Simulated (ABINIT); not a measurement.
A series of runs on CdS (Hawleyite).

```
Cd S
1.0
     0.00000    2.91650    2.91650
     2.91650    0.00000    2.91650
     2.91650    2.91650    0.00000
Cd S
1 1
Direct
  0.00000 0.00000 0.00000
  0.25000 0.25000 0.25000
```

The cell and positions come from the Crystallography Open Database and are kept as given unless a step says otherwise.

G0W0 on LDA (4×4×4 mesh, Godby-Needs plasmon pole), bands and screening cutoff raised together. Program: ABINIT 10.8.3.

```csv
run,1000 / bands,G0W0 gap (eV)
"374 bands, screening to 466.9 eV",2.674,2.166
"171 bands, screening to 269.4 eV",5.848,2.106
"117 bands, screening to 203.5 eV",8.547,2.063
"78 bands, screening to 149.7 eV",12.82,2.017
```

Fit the values against 1000 / bands by a straight line and predict the withheld run, 256 bands, screening to 359.2 eV (1000 / bands = 3.906). How good is the prediction?

Least squares: the means are x = 7.472 and y = 2.088 eV; Σ(x − x̄)(y − ȳ) = -0.8101 and Σ(x − x̄)² = 55.42, so the slope is -0.01462.

G0W0: 2.197 −0.01462 x eV, with an r.m.s. residual of 0.008 eV. It predicts 2.140 eV; the run gave 2.141 eV, a miss of +0.001 eV, 1 % of the range of the series. The prediction is good.

With all rows in place the slope between neighbours lies between -0.02028 and -0.01076, so the series is no line and its intercept is not to be trusted; the two rows nearest to it give 2.220 eV.

Limits: not at the basis limit; no spin-orbit coupling; coarse k mesh.

Wall times in the study that this comes from, which may hold more runs than are used here (ABINIT, LDA, CdS, 2 atoms, cutoff 47 Ha), all on 4 MPI ranks of Arm Neoverse V2, shared host:

| run | k-mesh | bands | screening cutoff | frequencies | wall time |
| --- | --- | --- | --- | --- | --- |
| SCF | 6×6×6 | – | – | – | 18 s |
| states at fixed density | 4×4×4 | 589 | – | – | 9.5 min |
| screening | 4×4×4 | 78 | 5.5 Ha | plasmon pole | 28 s |
| G0W0 self-energy | 4×4×4 | 78 | 5.5 Ha | plasmon pole | 9.1 s |
| screening | 4×4×4 | 117 | 7.5 Ha | plasmon pole | 53 s |
| G0W0 self-energy | 4×4×4 | 117 | 7.5 Ha | plasmon pole | 26 s |
| screening | 4×4×4 | 171 | 9.9 Ha | plasmon pole | 1.9 min |
| G0W0 self-energy | 4×4×4 | 171 | 9.9 Ha | plasmon pole | 83 s |
| screening | 4×4×4 | 256 | 13.2 Ha | plasmon pole | 4.9 min |
| G0W0 self-energy | 4×4×4 | 256 | 13.2 Ha | plasmon pole | 3.9 min |
| screening | 4×4×4 | 374 | 17.2 Ha | plasmon pole | 13 min |
| G0W0 self-energy | 4×4×4 | 374 | 17.2 Ha | plasmon pole | 13 min |

Each time is that of one step. Some steps read the files of earlier runs, which need not all be listed here.

[Paths, hosts, dates, memory and timing lines, banners, echoed tables and standing remarks are left out of the program output.]

[Logs are printed without paths, hosts, clocks, repeated set-up lines and the standing remarks that a program may print on its own settings, such as how far it seeks lower states.]

[Runs of the session that timed out or met a known fault of the program may be left out.]

[Hosts, paths, dates, database ids (printed as entryN), source tags and the programs' standing remarks are cut or masked in the printed files.]

[G0W0 gaps are taken among the corrected bands and points alone; a level outside them can change the order at an edge.]

[Where the unnamed code stands beside ABINIT at settings called matched, ABINIT's density can come from a denser mesh and the files from another edition; pairs whose starting gaps differed by over 0.03 eV were left out, so agreement reads better than it is.]
